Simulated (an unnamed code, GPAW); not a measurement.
**Energy-loss spectra of TiO2 (model structure) at finite momentum**

Aim: the loss function of TiO2 (model structure) against energy and momentum transfer, as electron energy-loss or inelastic X-ray scattering sees it. The cell was made here by substitution or stacking, whether or not such a phase is known. The cell is first relaxed with the unnamed code.

Program: GPAW 26.7.0. Level of theory: DFT, RPBE, plane-wave PAW (GPAW data sets), scalar-relativistic, RPA, finite momentum transfer. Results are calculated unless marked as measured.

Most raw output is cut from this account.

## (1) Set-up

The cell holds 3 atoms: 1 Ti and 2 O. Its edges and angles: a = 3.460 Å, b = 3.460 Å, c = 28.145 Å, α = 90.0°, β = 90.0°, γ = 60.0°. All Sn replaced by Ti in a single layer of SnO2. Vacuum lies along c. The height across the vacuum is the one that the program set for its solve, not the one typed.

## (2) Relaxation

The structure was built or cut out here, so it is relaxed before any spectrum is computed.

This step: DFT, RPBE, plane-wave PAW, default files, scalar-relativistic, relaxation (unnamed code).

File input.yaml:

```yaml
crystal:
  lattice:
    - [3.4597437834, -5.8e-09, 0.0]
    - [1.7298718967, 2.9962260041, 0.0]
    - [0.0, 0.0, 18.03074667]
  atoms:
    - { symbol: Ti, position: [0.3333333333, 0.3333333333, 0.5] }
    - { symbol: O, position: [0.0, 0.0, 0.43975917] }
    - { symbol: O, position: [0.6666666667, 0.6666666667, 0.56024083] }
  periodic: [true, true, false]
kpoints:
  mp_grid: { grid: [7, 7, 1] }
scf:
  occupations: { method: fermi_dirac, width: 0.05 }
hamiltonian:
  xc: rpbe
output:
  forces: true
  stress: true
relax:
  f_tol: 0.02
  max_steps: 50
  cell: {}
```

Launch:

```sh
> dft run input.yaml --threads 1 --pin off --max-ram 4096MiB --backend cpu --events-out ev --progress --plain --runs-dir out
```

The job ended after 22 s (1 thread of Arm Neoverse V1, shared host; peak memory 0.43 GiB).

With the open boundary the program solves in a cell lengthened to 28.1 Å along the normal; volumes below are of that cell.

Relaxation path:

```csv
step,energy less that of the first step (eV),largest force component (eV/Å),volume (Å³)
1,0.0000,2.8132,291.75
2,-1.2920,0.7787,277.79
3,-2.0330,0.7528,251.08
4,-2.4158,0.2757,225.46
5,-2.4287,0.0970,220.68
6,-2.4291,0.0004,221.61
7*,-2.4191,0.0001,221.61
8,-2.4196,0.0004,221.08
9*,-2.4192,0.0003,221.08
```

Relaxation steps marked * repeat the geometry before them on a plane-wave basis chosen anew for their cell, so energy and pressure can jump there.

The run keeps the 12 symmetry operations that it works with, so distortions that break them were not tested.

```csv
cell as run,before,after,change
a (Å),3.460,3.012,-13.0 %
b (Å),3.460,3.012,-13.0 %
```

The atoms that moved most (Å, along periodic axes as changes of fractional coordinates times the final cell, across vacuum about the mean position):

```csv
atom,dx,dy,dz,length
O2,0.000,0.000,0.117,0.117
O3,0.000,0.000,-0.117,0.117
```

Final coordinates:

```xyz
3
Lattice="3.0117 0.0000 0.0000 1.5058 2.6082 0.0000 0.0000 0.0000 28.1447" Properties=species:S:1:pos:R:3
Ti    1.5058    0.8694    9.0154
O     0.0000    0.0000    8.0458
O     3.0117    1.7388    9.9850
```

The relaxation ends with a largest force component of 3.4e-4 eV/Å.

## (3) Ground state

First the ground state: is it a metal or has it a gap?

This step: DFT, RPBE, plane-wave PAW (GPAW data sets), scalar-relativistic, ground state (GPAW 26.7.0).

The cell differs from the one that the last finished run ended in (c 28.145 → 18.031 Å).

File gs.py:

```python
from ase import Atoms
from ase.dft.bandgap import bandgap
from gpaw import GPAW, PW, FermiDirac

atoms = Atoms(['Ti', 'O', 'O'],
              cell=[[3.011681122668, -0.000000005012, 0.000000000000],
                    [1.505840565674, 2.608192357822, 0.000000000000],
                    [0.000000000000, 0.000000000000, 18.030746670000]],
              scaled_positions=[[0.333333333333, 0.333333333333, 0.500000000000],
                                [1.000000000000, 0.000000000000, 0.446223923000],
                                [0.666666666667, 0.666666666667, 0.553776077000]],
              pbc=[True, True, False])
atoms.calc = GPAW(mode=PW(450), xc='RPBE', kpts={'size': (9, 9, 1), 'gamma': True},
                  occupations=FermiDirac(0.05), maxiter=150, txt='gs.txt')
print('energy (eV)', atoms.get_potential_energy())
print('Fermi level (eV)', atoms.calc.get_fermi_level())
print('valence electrons', atoms.calc.get_number_of_electrons())
print('gap (eV)', bandgap(atoms.calc, output=None)[0])
print('direct gap (eV)', bandgap(atoms.calc, direct=True, output=None)[0])
atoms.calc.write('gs.gpw')
```

Launch:

```sh
> OMP_NUM_THREADS=1 python gs.py
```

This step gave:

| Property | Result |
| --- | --- |
| energy | -22.85 eV |
| Fermi energy | -4.162 eV |
| gap on the k-mesh | 2.729 eV |
| direct gap on the mesh | 2.867 eV |
| electrons | 24 |

There is a gap, 2.73 eV on this mesh (points off the mesh can give less).

## (4) Bands for the response

At the fixed density, many empty bands are solved on the mesh of the response, since the spectrum sums over them.

This step: DFT, RPBE, plane-wave PAW (GPAW data sets), scalar-relativistic, bands at fixed density (GPAW 26.7.0).

File nscf.py:

```python
from ase.dft.bandgap import bandgap
from gpaw import GPAW, FermiDirac

calc = GPAW('gs.gpw').fixed_density(kpts={'size': (24, 24, 1), 'gamma': True}, nbands=48, convergence={'bands': 42},
                                    occupations=FermiDirac(0.001), txt='nscf.txt')
print('gap (eV)', bandgap(calc, output=None)[0])
print('direct gap (eV)', bandgap(calc, direct=True, output=None)[0])
print('top band over the Fermi level (eV)', min(calc.get_eigenvalues(kpt=k)[41] for k in range(len(calc.get_ibz_k_points()))) - calc.get_fermi_level())
calc.write('full.gpw', mode='all')
```

Launch:

```sh
> OMP_NUM_THREADS=1 python nscf.py
```

Read-outs, printed or worked out from the files:

* gap on the k-mesh: 2.687 eV

## (5) Loss at finite momentum

At finite momentum transfer the loss function −Im 1/ε shows plasmons and single-particle transitions.

This step: DFT, RPBE, plane-wave PAW (GPAW data sets), scalar-relativistic, RPA, finite momentum transfer (GPAW 26.7.0).

File eels.py:

```python
import numpy as np
from gpaw.response.df import DielectricFunction

df = DielectricFunction('full.gpw', frequencies={'type': 'nonlinear', 'domega0': 0.03, 'omega2': 8},
                        ecut=80,
                        eta=0.1,
                        nbands=42,
                        truncation='2D',
                        txt='df.txt')
for i, q_c in enumerate([[0.0416666667, 0.0416666667, 0.0000000000], [0.0833333333, 0.0833333333, 0.0000000000], [0.2083333333, 0.2083333333, 0.0000000000], [0.3333333333, 0.3333333333, 0.0000000000], [0.5000000000, 0.5000000000, 0.0000000000]]):
    df.get_eels_spectrum(xc='RPA', q_c=np.array(q_c), filename=f'eels_{i}.csv')
```

Launch:

```sh
> OMP_NUM_THREADS=1 python eels.py
```

Numbers from this step:

| Quantity | Value |
| --- | --- |
| centre of weight of the strongest loss peak in the window | 8.831 eV |

The loss function −Im 1/ε(q,E) has structure finer than the step of the table below, so its rows give means over 1 eV, whole bins alone (the curve runs from 0 to 20.2 eV). Peaks (eV: height): q = 0.10 Å⁻¹ 8.7: 2.13, 9.7: 1.97; q = 0.20 Å⁻¹ 10.0: 2.02; q = 0.50 Å⁻¹ 10.6: 1.06; q = 0.80 Å⁻¹ 10.8: 0.475, 14.5: 0.245; q = 1.20 Å⁻¹ 5.4: 0.0474, 8.7: 0.0922, 10.7: 0.176, 14.8: 0.210.

The momentum lies along (0.87, 0.50, 0.00); shown as far as the bands summed reach, 20 eV; for a sheet the height is as the program scales it. Loss function −Im 1/ε(q,E) against energy loss; means over each step:

```csv
energy loss (eV),q = 0.10 Å⁻¹,q = 0.20 Å⁻¹,q = 0.50 Å⁻¹,q = 0.80 Å⁻¹,q = 1.20 Å⁻¹
1,0.00288,0.00139,5.2e-4,3.2e-4,2.1e-4
2,0.00841,0.00382,0.00134,8.5e-4,5.2e-4
3,0.0914,0.0369,0.00980,0.00631,0.00364
4,0.229,0.0915,0.0294,0.0174,0.00930
5,0.386,0.166,0.0550,0.0358,0.0309
6,0.386,0.157,0.0527,0.0405,0.0346
7,0.685,0.237,0.0785,0.0467,0.0253
8,1.44,0.435,0.114,0.0611,0.0345
9,1.64,0.913,0.218,0.116,0.0715
10,1.15,1.51,0.427,0.196,0.0846
11,0.260,0.517,0.592,0.341,0.158
12,0.182,0.235,0.277,0.157,0.0810
13,0.203,0.224,0.195,0.141,0.0764
14,0.218,0.230,0.236,0.192,0.156
15,0.266,0.253,0.229,0.223,0.188
16,0.277,0.264,0.200,0.175,0.131
17,0.285,0.260,0.190,0.153,0.130
18,0.326,0.310,0.216,0.168,0.123
19,0.316,0.321,0.233,0.162,0.114
```

## (6) Results

| Quantity | Value |
| --- | --- |
| centre of weight of the strongest loss peak in the window (loss at finite momentum, q = 0.10 per Å) | 8.83 eV |

What this shows: At q = 0.10 Å⁻¹ the loss function has distinct maxima near 7.4 eV, 8.2 eV, 8.7 eV and 9.7 eV. Loss at finite momentum: the centre of weight of the main loss peak, taken over the points above half height, moves from 8.8 eV at q = 0.10 Å⁻¹ to 10.8 eV at 0.80 Å⁻¹. Heights and fine structure depend on the k-mesh and the broadening typed. The window ends at 20 eV, and stronger loss can lie above it. Excitons are missing, and the RPBE gap sets the onset of loss too low as a rule.

[Machine, clock and banner lines and Python warnings are left out of the logs.]

[Logs are printed without paths, hosts, clocks, repeated set-up lines and the standing remarks that a program may print on its own settings, such as how far it seeks lower states.]

[Hosts, paths, dates, database ids (printed as entryN), source tags and the programs' standing remarks are cut or masked in the printed files.]
